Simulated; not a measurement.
# Cu_Ga in GaN (F-43m), charge +1, part 2 of 2

One charge state (+1) of a substitutional impurity in GaN (F-43m), run in a cell of 54 host atoms with 1 Ga taken out and 1 Cu put in.

Plane-wave PAW DFT, r2SCAN; relaxation and single points of a defect supercell at fixed charge in a uniform background.

So far: The structure; Relaxation, r2SCAN.

## Step 3: Single point

Level of this step: plane-wave PAW DFT, r2SCAN; single point of a charged defect supercell on the structure relaxed with r2SCAN; PAW set soft_1.

This run also reports how far each state near the gap is spread, and the spin density at the nuclei.

Contents of qp1_M3.point/input.yaml:

```yaml
crystal:
  checkpoint: "../qp1_M3.relax.run"
  host: checkpoint
total_charge: 1
basis:
  ecutwfc: 500
  xc_grid: 2
hamiltonian:
  xc: r2scan
  pseudopotentials: { kind: paw, paw: { folder: soft_1 } }
kpoints:
  mp_grid: { grid: [2, 2, 2], shift: [0.5, 0.5, 0.5] }
magnetization:
  spin_polarized: true
  initial_magnetization: 3
  spin_locking: { lock_magnetization: hard }
scf:
  occupations: { method: fermi_dirac, width: 0.01 }
  max_iter: 60
output:
  forces: true
  eigenvalues: true
  charged_corrections:
    epsilon: 6.0
    static_epsilon: 10.56
    defect_position: [0.333333, 0.666667, 0.666667]
  eigenstates: { localisation: true }
  populations: true
  efg: {}
checkpoint:
  read: "../qp1_M3.relax.run"
  write: "../qp1_M3.point.run"
  compress: false
  write_wavefunctions: false
  write_every: 100000
```

Run with:

```console
> dft run input.yaml --threads 4 --pin off --max-ram 15073MiB --backend cpu --events-out ev --progress --plain --runs-dir out
```

Numbers of over 12 decimals in the logs are rounded to 6 here.

Log:

```text
[...]
crystal.checkpoint: the structure is that of <dir>, a `relax` run, at its step 5: its result, under r2scan at a charge of 1 e; 54 atoms read, 1 with a starting moment; crystal.structure_sha256 for this input is
[...]
Crystal: 54 atoms, lattice volume = 614.353 Å³
Basis set: ecut = 500 eV, 15593 PW (Γ), exchange–correlation on 144×144×144 points (8 copies of the dense FFT grid, shifted against one another)
Bands: 301, of which v1, the nominal top of the filled ones, is band 246 counted from 1 (245 counted from 0)
Symmetry: 1 space group operations
[...]
k-points: 4 of 8 (time reversal used)
[...]
Stability of the state it starts from, as read at its close in the collinear treatment: not read, because the mixer in use, unlike msr1, does not test its closes by its own steps (another_mixer); its run was given moments
Starting moments: Σ|m| = 3 μB on 1 of 54 sites; this step starts from the density that it was given
[...]
SCF iter   2: F=-115608.608096 eV  HF=-115608.608096 eV  |F-HF|=1.55e-8  |Δ(HF+E_count)|=   1.37e-8  Δρ=6.67e-7 (↑6.51e-7 ↓6.67e-7)  dr2=9.53e-9  dr2_τ=5.41e-11  dr2_m=9.34e-11  M=3.000 μB ∫|m|=3.214 μB  ethr=3.40e-12  ⟨swp⟩=2.0  Hψ=4404  notcnv=0
SCF 1 converged in 2 iterations: F = -115608.608096 eV  dr2 = 9.53e-9
[...]
this state was not tested for a lower state beside it, because the mixer in use, unlike msr1, does not test its closes by its own steps (another_mixer; see scf.mixing.algorithm and scf.lower_state_search)
SCF converged after 2 iterations
Magnetization: 3.0000 μB (247.0000 up, 244.0000 down)
Absolute magnetization: 3.2224 μB (∫|ρ↑−ρ↓|, with the PAW one-centre terms)
[...]
Per-site moments (μB) at R_I (Å): [(0.000124609, 0.802185), (0.00184554, 0.800553), (0.00018267, 0.802256), [... 51 left out ...]
Free energy (F): -115608.608096 eV
[...]
Internal energy: -115608.608095 eV  (E = F + TS)
E sigma→0 (E₀):  -115608.608095 eV
Entropy (-TS):   -0.000001 eV (-0.000 meV/atom)
Fermi energy:    9.417844 (↑ 10.829558, ↓ 9.347968) eV
[...]
--- Forces (eV/Å), atoms counted from 1 ---
  atom   1  Ga     0.00536128    -0.00217976     0.00001221
  atom   2  N     -0.00003722     0.00094478    -0.00032133
  [... 14 atoms left out ...]
  atom  17  Ga     0.00527031    -0.00079698    -0.00011296
  atom  18  N     -0.00078150    -0.00121469     0.00008328
  [... 6 atoms left out ...]
  atom  25  Ga    -0.00032218     0.00180461     0.00075590
  [... 3 atoms left out ...]
  atom  29  Ga    -0.00151444     0.00321166     0.00082788
  atom  30  N     -0.00064561    -0.00140009     0.00009951
  [... 2 atoms left out ...]
  atom  33  Ga     0.00389464     0.00351018     0.00527900
  atom  34  N      0.00082557    -0.00000122    -0.00265668
  atom  35  Cu     0.00588138     0.01006515     0.01224535
  atom  36  N     -0.00707791    -0.00752841    -0.00768286
  [... 10 atoms left out ...]
  atom  47  Ga    -0.00055120    -0.00116492     0.00140774
  [... 7 atoms left out ...]
  max |Σ_I F_I| component: 4.22e-3 eV/Å
--- PAW observables at the nuclei: V_zz in 10²¹ V/m², potentials from the cell's mean, atoms counted from 1 ---
  [... 32 lines on atoms farther from the defect left out ...]
  atom  17  Ga V_zz =    +2.236390   η = 0.6853   by run symmetry: allowed
            electrostatic potential = -4135.107157 V   contact ρ = 191345.370080 e/Å³   contact ρ_s (e/Å³): all electrons -0.396025, valence -0.392620
  atom  18  N  V_zz =    +2.780452   η = 0.0620   by run symmetry: allowed
[...]
atom  25  Ga V_zz =    +2.132513   η = 0.6385   by run symmetry: allowed
[...]
atom  29  Ga V_zz =    +2.230453   η = 0.6841   by run symmetry: allowed
[...]
atom  30  N  V_zz =    +2.783790   η = 0.0611   by run symmetry: allowed
[...]
atom  33  Ga V_zz =    +2.247998   η = 0.6800   by run symmetry: allowed
[...]
atom  34  N  V_zz =    +2.785658   η = 0.0610   by run symmetry: allowed
[...]
atom  35  Cu V_zz =    +0.126108   η = 0.0205   by run symmetry: allowed
[...]
atom  36  N  V_zz =    +2.849957   η = 0.0012   by run symmetry: allowed
[...]
atom  47  Ga V_zz =    +2.128455   η = 0.6361   by run symmetry: allowed
[...]
--- Charged-cell corrections in eV (Makov–Payne, q = +1.000 e, ε = 6.000 of the electrons, 10.560 with the ions) ---
[...]
E_corr1          = +0.407697  (monopole, q²α_M/2εL)
  F Makov-Payne    = n/a  (the rows are of the electrons' constant alone; dft place-levels tells what screens the charge)
[...]
--- Band table (eV; the first three rows and the last of 8) ---
[...]
[... further k-points left out ...]
--- Löwdin populations: 54 sites ---
  site symbol       q [e]    m [muB]
     0     Ga     12.1482    -0.0004
     1      N      5.7964     0.0026
  [... 14 atoms left out ...]
    16     Ga     12.1661    -0.0132
    17      N      5.7812     0.4701
  [... 6 atoms left out ...]
    24     Ga     12.1665    -0.0124
  [... 3 atoms left out ...]
    28     Ga     12.1661    -0.0132
    29      N      5.7811     0.4701
  [... 2 atoms left out ...]
    32     Ga     12.1661    -0.0132
    33      N      5.7811     0.4701
    34     Cu     17.6876     0.6776
    35      N      5.7782     0.4802
  [... 10 atoms left out ...]
    46     Ga     12.1665    -0.0124
  [... 7 atoms left out ...]
  spilling = 0.001806 (of n_electrons = 491.000000)
```

Wall time 2 min (4 threads of Arm Neoverse V2, shared host); peak memory 5 GiB; 7.5 min of CPU time.

From eigenstates.tsv, first k-point; energies on the run's zero. The participation number counts the atoms that a state is spread over, of 54; bands count from 0.

```
spin  band  energy (eV)  occupation  participation  largest share on  share
down   238        8.655        1.00           29.6               N40   0.08
down   239        8.678        1.00           32.5               N22   0.05
down   240        8.874        1.00           31.0               N36   0.06
down   241        8.874        1.00           31.0               N36   0.06
down   242        9.229        1.00           28.5               N44   0.06
down   243        9.229        1.00           28.5               N40   0.05
down   244        9.708        0.00            5.3              Cu35   0.32
down   245       10.061        0.00            6.8              Cu35   0.26
down   246       10.061        0.00            6.8              Cu35   0.26
down   247       12.365        0.00           53.2               N10   0.02
down   248       14.122        0.00           53.0              Ga37   0.02
  up   241        8.706        1.00           28.7               N38   0.07
  up   242        8.708        1.00           15.7               N36   0.16
  up   243        8.936        1.00           30.7               N30   0.08
  up   244        8.936        1.00           30.7               N34   0.07
  up   245        9.368        1.00           35.7               N30   0.05
  up   246        9.368        1.00           35.7               N34   0.04
  up   247       12.284        0.00           53.4                N6   0.02
  up   248       14.056        0.00           53.1               N36   0.02
  up   249       14.143        0.00           50.8               Ga9   0.03
  up   250       14.176        0.00           50.4              Ga11   0.03
  up   251       14.176        0.00           50.4              Ga15   0.03
```

Under r2SCAN at the first k-point of a 2×2×2 shifted mesh, the highest filled state is spin up, spread over 36 of 54 atoms, and the lowest empty one, 0.34 eV above it, is spin down, spread over 5 of 54 atoms.

Löwdin populations of the atoms near the centre, and their excess over far atoms of the same element, which can also hold differences between inequivalent host sites (the log counts sites from 0):

```
atom  distance from the centre (Å)  electrons  excess
Cu35                          0.01     17.688       -
 N30                          1.95      5.781  -0.008
 N34                          1.95      5.781  -0.008
 N18                          1.96      5.781  -0.008
 N36                          1.96      5.778  -0.011
Ga29                          3.18     12.166   0.017
Ga33                          3.18     12.166   0.017
Ga17                          3.18     12.166   0.017
```

The largest moments in the atoms' spheres: Cu35 0.82, N36 0.34, N34 0.33, N30 0.33, N18 0.33, N54 0.06 μB.

Contact couplings A = (2/3) μ0 ge μB gN μN ρs / (2S h), for each element's most abundant magnetic isotope:

```
atom  isotope  distance from the centre (Å)  contact spin density (e/Å³)  A (MHz)
Cu35     63Cu                          0.01                        -2.83   -165.5
Ga23     69Ga                          3.19                       -0.436    -23.2
Ga53     69Ga                          3.19                       -0.436    -23.2
Ga31     69Ga                          3.19                       -0.436    -23.2
Ga21     69Ga                          3.19                       -0.402    -21.4
Ga25     69Ga                          3.19                       -0.402    -21.4
Ga51     69Ga                          3.19                       -0.402    -21.4
Ga13     69Ga                          3.19                       -0.402    -21.3
Ga47     69Ga                          3.19                       -0.402    -21.3
 Ga5     69Ga                          3.19                       -0.402    -21.3
```

From the caveats of place-levels on the r2SCAN run of this state at a 2×2×2 shifted mesh, each cut to its opening words:

- charge +1 (3 μB): its alignment with the host at atomic sites is doubtful: the mean over the far sites moves by -0.1544 eV from their farther parts to their nearer, more than [...]
- charge +1 (3 μB): flagged: stability check not made

## Step 4: Outcome

```
charge                                                                 : +1
total moment                                                           : 3.00 μB, locked in the input
energy gained in the first finished relaxation of this state as set up : 1.24 eV, from the randomly displaced start
largest displacement from the ideal sites                              : 0.02 Å
neighbours of Cu35                                                     : N 1.96, N 1.96, N 1.96, N 1.96, Ga 3.19, Ga 3.19, Ga 3.19, Ga 3.19, Ga 3.19, Ga 3.19, Ga 3.19, Ga 3.19, Ga 3.19, Ga 3.19 Å
correction by place-levels, image charge and alignment (r2SCAN)        : 0.16 eV
move of Cu35 off its site                                              : 0.00 Å
highest filled state at the first k-point                              : spin up, spread over 36 of 54 atoms
lowest empty state at the first k-point                                : 0.34 eV above it, spin down, spread over 5 of 54 atoms
largest moment in an atom's sphere                                     : 0.82 μB on Cu35
largest contact hyperfine coupling                                     : -166 MHz (63Cu, Cu35)
```

In words: At charge +1 the cell relaxes by 1.24 eV from its start (a figure that depends in part on that start) in its first finished relaxation; after the last one (r2SCAN) atoms stand up to 0.02 Å from the ideal sites; at the first k-point the highest filled state is spread over 36 of 54 atoms and the lowest empty one lies 0.34 eV above it. place-levels (r2SCAN) holds charge +1 at 3 μB (lowest) and 1 μB (0.07 eV over the lowest), and puts (+1/0) at 0.05 eV above the valence top, with a gap of 2.17 eV. The energy fell by 1.238 eV from the randomly displaced start; against the sites as typed, Ga31 ends farthest off, by 0.02 Å, once the mean shift is taken out. Against a neutral run at the same places, place-levels reads the difference in charge as narrow (0.84 Å where it is widest against the cell, wide from 1.35 Å); the carrier so read can be that of either run. What this leaves open: r2SCAN makes the gap too small and tends to spread out bound carriers.

[Logs are printed without paths, hosts, clocks, repeated set-up lines and the standing remarks that a program may print on its own settings, such as how far it seeks lower states.]

[Hosts, paths, dates, database ids (printed as entryN), source tags and the programs' standing remarks are cut or masked in the printed files.]

[A defect's name tells the site on which it was built; relaxed atoms can leave that site.]

[For some hosts the program warned that the k-mesh of the response run may be too coarse for force constants and the static dielectric constant; such warnings are not shown here.]
